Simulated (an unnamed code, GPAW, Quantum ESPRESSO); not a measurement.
# Bands by layer and vacuum level of monolayer Y2CI2

How far below the vacuum do the levels of monolayer Y2CI2 lie, and where along the normal do they sit? Spin–orbit coupling is left out of the bands unless a step names it.

Calculated with the unnamed code, Quantum ESPRESSO 7.5 and GPAW 26.7.0; DFT, LDA, plane-wave PAW, default files, scalar-relativistic, in the first sound run; inputs show where later runs differ.

## Step 1: The structure

The structure is trigonal, space group P-3m1 (No. 164). The conventional cell has a = 3.878 Å, b = 3.878 Å, c = 11.069 Å, α = 90.00°, β = 90.00°, γ = 120.00°. Nearest to I lie 3 Y at 3.11 Å. Nearest to Y lie 3 C at 2.59 Å and 3 I at 3.11 Å. Nearest to C lie 6 Y at 2.59 Å. Farther neighbours and most contacts between anions are not listed.

## Step 2: The crystal that the slab is cut from

The crystal itself, as given and without relaxation, is the reference for what the surface changes.

input.yaml reads:

```yaml
crystal:
  lattice:
    - [3.8781929713, 0.0, 0.0]
    - [-1.9390964857, 3.358613634, 0.0]
    - [0.0, 0.0, 11.06945342]
  atoms:
    - { symbol: I, position: [0.6666666667, 0.3333333333, 0.31300979] }
    - { symbol: I, position: [0.3333333333, 0.6666666667, 0.68699021] }
    - { symbol: "Y", position: [0.6666666667, 0.3333333333, 0.8817167] }
    - { symbol: "Y", position: [0.3333333333, 0.6666666667, 0.1182833] }
    - { symbol: C, position: [0.0, 0.0, 0.0] }
kpoints:
  mp_grid: { grid: [12, 12, 4] }
scf:
  occupations: { method: fermi_dirac, width: 0.02 }
  n_extra_bands: 12
hamiltonian:
  xc: lda
  pseudopotentials: { kind: paw }
output:
  forces: true
  stress: true
  efg: { contact_densities: true }
  dos:
    projected: true
    de: 0.05
    e_range: [-30, 12]
    nscf_kmesh: { grid: [12, 12, 4] }
```

Launch:

```bash
$ dft run input.yaml --threads 8 --pin off --max-ram 14336MiB --backend cpu --events-out ev --progress --plain --runs-dir out
```

Numbers of over 12 decimals in the logs are rounded to 6 here.

The program printed:

```text
scf.n_extra_bands = 12 over 30 filled bands (N_el = 60.0): the run solves 42 bands
Y, I: output.efg is read without spin–orbit coupling, which moves field gradients at and beside such atoms by some per cent and up to a factor of two; PAW files take it under magnetization.noncollinear and magnetization.spin_orbit
Engine: dft, aarch64-unknown-linux-gnu
Pseudopotentials: kind: paw
Pseudopotential: I, paw, valence charge 17, recommended cutoff 420 eV (normal), I.paw
Pseudopotential: Y, paw, valence charge 11, recommended cutoff 420 eV (normal), Y.paw
Pseudopotential: C, paw, valence charge 4, recommended cutoff 420 eV (normal), C.paw
Functional definition: SPW92
  exchange = slater_x
  correlation = pw_c
Crystal: 5 atoms, lattice volume = 144.184 Å³
Basis set: ecut = 420 eV, 2857 PW (Γ)
Bands: 42, of which v1, the nominal top of the filled ones, is band 30 counted from 1 (29 counted from 0)
Symmetry: 12 space group operations
Space group: P-3m1 (ITA 164), of the structure as read, at distance tolerance 5.2e-5 Å
k-points: 69 of 576
Non-local potential: I, projectors of the file, l = 0: 2, l = 1: 2, l = 2: 2, l = 3: 2
Non-local potential: Y, projectors of the file, l = 0: 3, l = 1: 2, l = 2: 2, l = 3: 1
Non-local potential: C, projectors of the file, l = 0: 2, l = 1: 2, l = 2: 1
PAW form: soft (Blöchl's): semilocal exchange-correlation on the pseudo side does not see the compensation charge
PAW frozen core: I, regenerated for the run's functional, and the local potential with it (the file was generated under x = pbe(κ = 0.804, μ = 0.219515), c = pbe(β = 0.066725))
PAW frozen core: Y, regenerated for the run's functional, and the local potential with it (the file was generated under x = pbe(κ = 0.804, μ = 0.219515), c = pbe(β = 0.066725))
PAW frozen core: C, regenerated for the run's functional, and the local potential with it (the file was generated under x = pbe(κ = 0.804, μ = 0.219515), c = pbe(β = 0.066725))
PAW one-centre angular grid: I, 590 points (default); XC on 64 Gauss nodes
PAW one-centre angular grid: Y, 590 points (default); XC on 64 Gauss nodes
PAW one-centre angular grid: C, 110 points (default); XC on 64 Gauss nodes
Initial density: superposition of atomic densities (neutral atoms: chi_scale 0, normalization atom), corrected by the library's trained network
Initial wavefunctions: pseudopotential atomic-orbital guess
Functional: x = slater, c = lda
SCF iter   1: F=—  HF=-22450.919687 eV  |F-HF|=—  |Δ(HF+E_count)|=         —  Δρ=6.05e-3  dr2=6.06e-2  ethr=1.77e-3  ⟨swp⟩=6.3  Hψ=13013  notcnv=0  defer=54
preconditioner: auto → Resta (q_TF=auto, 2.357 Å⁻¹)  ε∞=3.9  [insulator: Δε(μ)=0.407 eV  Ē_g=8.844 eV  σ=0.020 eV  W_gap=1.00  n_scr=38 (ndim 8)  ℏωp=15.1 eV  f_vac=0.103  D(μ)=0.00/eV (n_scr^D=0)  ε∞_Penn≈3.9]
SCF iter   2: F=—  HF=-22450.909621 eV  |F-HF|=—  |Δ(HF+E_count)|=   1.01e-2  Δρ=3.12e-3  dr2=7.50e-3  ethr=1.01e-4  ⟨swp⟩=2.7  Hψ=4774  notcnv=0  defer=339
SCF iter   3: F=—  HF=-22450.908890 eV  |F-HF|=—  |Δ(HF+E_count)|=   7.30e-4  Δρ=1.56e-3  dr2=1.77e-3  ethr=1.25e-5  ⟨swp⟩=2.0  Hψ=3746  notcnv=0  defer=339
SCF iter   4: F=—  HF=-22450.908981 eV  |F-HF|=—  |Δ(HF+E_count)|=   9.00e-5  Δρ=7.02e-4  dr2=4.20e-4  ethr=2.95e-6  ⟨swp⟩=1.0  Hψ=2559  notcnv=0  defer=339
SCF iter   5: F=—  HF=-22450.908999 eV  |F-HF|=—  |Δ(HF+E_count)|=   1.85e-5  Δρ=1.49e-4  dr2=3.33e-5  ethr=7.00e-7  ⟨swp⟩=3.0  Hψ=4675  notcnv=0  defer=339
SCF iter   6: F=—  HF=-22450.909005 eV  |F-HF|=—  |Δ(HF+E_count)|=   6.27e-6  Δρ=2.19e-5  dr2=1.32e-6  ethr=5.54e-8  ⟨swp⟩=2.0  Hψ=2955  notcnv=0  defer=339
SCF iter   7: F=-22450.909006 eV  HF=-22450.909006 eV  |F-HF|=2.79e-8  |Δ(HF+E_count)|=   7.33e-7  Δρ=5.33e-6  dr2=7.56e-8  ethr=1.67e-10  ⟨swp⟩=10.3  Hψ=15459  notcnv=0
SCF 1 converged in 7 iterations: F = -22450.909006 eV  dr2 = 7.56e-8
  greatest PAW one-centre occupation: 1.000 electrons in one spin orbital (limit 2), on the I atom at site 1 (counted from 0), in its partial waves of l = 2
NSCF: frozen V_eff on 69 k-points
SCF converged after 7 iterations
Free energy (F): -22450.909006 eV
Harris-Foulkes:  -22450.909006 eV  (|F-HF|=2.79e-8)
Internal energy: -22450.909006 eV  (E = F + TS)
E sigma→0 (E₀):  -22450.909006 eV
Entropy (-TS):   -0.000000 eV (-0.000 meV/atom)
Fermi energy:    7.745624 eV
--- Per-component energies (eV) ---
  E_band       = -968.914560
  E_kinetic    = 1074.742222
  E_local      = -5582.748420  (includes V_loc(G=0)·N_el)
  E_nonlocal   = -36.918058
  E_hartree    = 2624.883172
  E_xc         = -646.402272
  E_vxc        = -714.602976  (∫ρ·V_xc dr)
  E_paw        = -14859.523518  (= ΣΔE_a)
  E_vpaw       = -959.165686  (= ΣTr[D̂ρ^β])
  E_aug_tail   = 0.000101  (compensation charges beyond the density's cutoff)
  E_ewald      = -5027.226667
  E_core_change = 2.284434  (= ΣΔE_core)
  E_smearing   = -0.000000  (= −TS)
  E_closure    = 0.000000  (closes the sum)
  Σ components = -22450.909006   (vs F -22450.909006, Δ=0.00e0)
--- Forces (eV/Å), atoms counted from 1 ---
  atom   1  I     -0.00000000     0.00000000    -0.32734308
  atom   2  I      0.00000000    -0.00000000     0.32734308
  atom   3  Y     -0.00000000     0.00000000     0.05013145
  atom   4  Y      0.00000000    -0.00000000    -0.05013145
  atom   5  C     -0.00000000     0.00000000    -0.00000000
  max |Σ_I F_I| component: 4.86e-17 eV/Å
--- Stress (GPa, compression-positive) ---
       -4.261875      -0.000000       0.000000
       -0.000000      -4.261875      -0.000000
        0.000000      -0.000000      -3.588070
  P = ⅓ Tr σ = -4.0373 GPa (-40.373 kbar)
--- PAW observables at the nuclei: V_zz in 10²¹ V/m², potentials from the cell's mean, atoms counted from 1 ---
  atom   1  I  V_zz =   +11.241568   η = 0.0000   by run symmetry: allowed
            electrostatic potential = -8888.839631 V   contact ρ = 1597654.796828 e/Å³
  atom   2  I  V_zz =   +11.241568   η = 0.0000   by run symmetry: allowed
            electrostatic potential = -8888.839631 V   contact ρ = 1597654.796828 e/Å³
  atom   3  Y  V_zz =    +0.857926   η = 0.0000   by run symmetry: allowed
            electrostatic potential = -5714.175483 V   contact ρ = 441926.671280 e/Å³
  atom   4  Y  V_zz =    +0.857926   η = 0.0000   by run symmetry: allowed
            electrostatic potential = -5714.175483 V   contact ρ = 441926.671280 e/Å³
  atom   5  C  V_zz =    +0.137188   η = 0.0000   by run symmetry: allowed
            electrostatic potential = -416.737604 V   contact ρ = 853.260881 e/Å³
--- Band table (eV; the first three rows and the last of 69) ---
  k-point 0: bands = [... 26 lower, 6.7110, 6.7110, 7.5208, 7.5208, 9.7849, 9.7849, 10.0899, 11.0019, ... 8 higher]
  k-point 1: bands = [... 26 lower, 6.7253, 6.7253, 7.5093, 7.5093, 9.7859, 9.7859, 10.1803, 11.0105, ... 8 higher]
  k-point 2: bands = [... 26 lower, 6.7397, 6.7397, 7.4974, 7.4974, 9.7870, 9.7870, 10.2427, 11.0204, ... 8 higher]
  k-point 68: bands = [... 26 lower, 4.9791, 6.2688, 6.2688, 7.1008, 10.1184, 10.3109, 10.3109, 11.2213, ... 8 higher]
```

Elapsed: 11 s, on 8 threads of Arm Neoverse N1, shared host; peak memory 0.82 GiB.

Numbers from this step:

| Property | Result |
| --- | --- |
| free energy | -22450.9090 eV |
| Fermi energy | 7.746 eV |
| symmetry operations | 12 |
| pressure | -4.037 GPa |
| gap on the k-mesh | 0.4552 eV |
| zero of energy | valence-band maximum |
| share of occupied states in no projected shell | 0.0044 of the occupied states in the window |

Simulated valence spectra by photon energy, shown to 13 eV, since a deeper line would dwarf them at some energies; the 100 % can be that line's tail at the edge; this run's widths, added to any smearing of the DOS itself: Gaussian 0.35 eV, Lorentzian 0.2 eV plus 0.08 an eV of depth. Intensity against binding energy, zero at the valence-band maximum; values in % of the maximum within 13 eV:

```tsv
binding energy (eV)	21.2 eV	150 eV	600 eV	1486.7 eV	5950 eV
-1.0	2.45	2.90	3.20	2.72	2.36
-0.5	4.60	5.06	5.14	4.16	3.52
0.0	17.5	17.8	15.7	11.7	9.40
0.5	90.1	90.0	66.8	41.2	26.6
1.0	86.2	86.1	80.6	60.2	48.2
1.5	74.3	73.7	91.4	81.9	75.7
2.0	46.4	46.4	70.7	69.4	68.1
2.5	54.1	55.1	87.3	87.2	87.0
3.0	57.3	59.5	92.9	93.0	93.3
3.5	43.9	45.7	72.3	72.9	73.3
4.0	31.0	32.3	51.7	52.3	52.4
4.5	10.4	12.0	18.1	17.9	17.8
5.0	4.19	6.22	8.20	7.80	7.52
5.5	2.61	5.33	5.93	5.31	4.93
6.0	2.12	6.16	5.61	4.61	4.04
6.5	2.36	9.40	6.89	4.96	3.91
7.0	4.16	20.6	12.3	7.38	4.76
7.5	9.69	52.4	28.0	14.8	7.71
8.0	8.11	47.9	25.6	14.0	8.00
8.5	3.17	19.4	11.8	7.51	5.59
9.0	1.49	9.45	7.24	5.55	5.14
9.5	0.910	6.62	6.32	5.50	5.85
10.0	0.638	6.03	6.77	6.38	7.46
10.5	0.485	6.79	8.44	8.38	10.6
11.0	0.388	9.42	12.4	12.7	17.1
11.5	-	16.4	22.0	23.0	32.7
12.0	-	32.1	43.1	45.7	67.1
12.5	-	40.0	53.9	57.4	84.7
```

The spectra weight each projected shell by its atomic cross section (Dirac–Hartree–Slater) and angular factor, for linear light with the analyser at 54.7° from the polarisation. Broadening, on top of any smearing of the DOS itself: a Gaussian of 0.35 eV and a Lorentzian of 0.2 eV plus 0.08 times the binding energy (full widths), Fermi edge at 20 K. Curves are cut 10 eV under the photon energy, above any shell that the free atom's threshold puts out of reach, or at the lower edge of the window: 11.2 eV at 21.2 eV, 23.4 eV at 150 eV, 23.4 eV at 600 eV, 23.4 eV at 1486.7 eV and 23.4 eV at 5950 eV. Dipole terms alone, which is rough above 3 keV; no background, satellites or final-state effects.

Share of each shell in the spectrum's area (%), by photon energy:

```tsv
shell	21.2 eV	150 eV	600 eV	1486.7 eV	5950 eV
I 5s	0.0	9.3	8.3	9.7	18.0
I 5p	43.5	13.5	17.5	21.2	27.1
Y 4p	0.0	47.7	61.5	63.0	52.7
Y 4d	34.1	12.7	9.3	4.2	0.9
C 2s	1.7	9.5	2.4	1.2	0.5
C 2p	20.5	6.7	0.5	0.1	0.0
```

Cross sections used, in Mb an electron:

```tsv
shell	21.2 eV	150 eV	600 eV	1486.7 eV	5950 eV
I 5s	-	0.030	0.0044	9.6e-4	7.1e-5
I 5p	1.9	0.016	0.0033	7.5e-4	3.8e-5
Y 4p	-	0.051	0.011	0.0021	6.8e-5
Y 4d	4.2	0.040	0.0047	4.0e-4	3.3e-6
C 2s	0.58	0.084	0.0035	3.1e-4	5.1e-6
C 2p	2.7	0.024	2.7e-4	9.8e-6	4.0e-8
```

At this lattice the functional leaves a pressure of -4.0 GPa, which narrows the bands against the functional's own equilibrium.

[end of part 1 of 8]

[Logs are printed without paths, hosts, clocks, repeated set-up lines and the standing remarks that a program may print on its own settings, such as how far it seeks lower states.]

[Hosts, paths, dates, database ids (printed as entryN), source tags and the programs' standing remarks are cut or masked in the printed files.]

[Maps of the electrostatic potential energy from the unnamed code leave out the sawtooth potential of an applied field or a dipole correction, so their vacuum need not be flat; work functions include it.]
